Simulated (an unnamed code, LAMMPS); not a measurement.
## Glassy 50SiO2-17Al2O3-17Na2O-17SrO (mol %) (114 atoms): a reference run and its variants

Density of this cell: 2.98 g/cm³. The cell holds 114 atoms: 18 Si, 12 Al, 12 Na, 6 Sr and 66 O. Its edges and angles: a = 11.438 Å, b = 11.438 Å, c = 11.438 Å, α = 90.0°, β = 90.0°, γ = 90.0°. 114 atoms (18 Si, 12 Al, 12 Na, 6 Sr, 66 O) placed at random at 2.9 g/cm³, melted at 4000 K for 10 ps at fixed volume with the Morse and Coulomb pair potential with partial charges (Pedone, Malavasi, Menziani, Cormack and Segre, J. Phys. Chem. B 110, 11780 (2006)). Quenched from 4000 K to 300 K at 50 K/ps and fixed volume, held 10 ps at zero pressure, then minimised at fixed cell.

Geometry: as in the input.

Reference run: Kohn-Sham DFT, PBE, PAW (set soft_2), plane waves (unnamed code), cutoff 420 eV, Γ point, fermi-dirac smearing of 0.025 eV.

* r.m.s. force component: 0.8243 eV/Å
* pressure: 6.743 GPa
* gap (highest filled to lowest empty level): 2.923 eV
* SCF cycles: 9
* time: 54 s on 4 threads of Arm Neoverse N1, shared host

Variants, in no order:
A. cutoff 300 eV
B. JTH PAW set (1440 eV)
C. support functions medium

Q: Order the variants from the smallest to the largest r.m.s. change of the forces.

C, A, B.

```csv
variant,"Δ force, r.m.s. (meV/Å)",share of r.m.s. force (%)
C. support functions medium,0.56,0.0679
A. cutoff 300 eV,25.4,3.09
B. JTH PAW set (1440 eV),94.5,11.5
```

[Logs are printed without paths, hosts, clocks, repeated set-up lines and the standing remarks that a program may print on its own settings, such as how far it seeks lower states.]

[Hosts, paths, dates, database ids (printed as entryN), source tags and the programs' standing remarks are cut or masked in the printed files.]
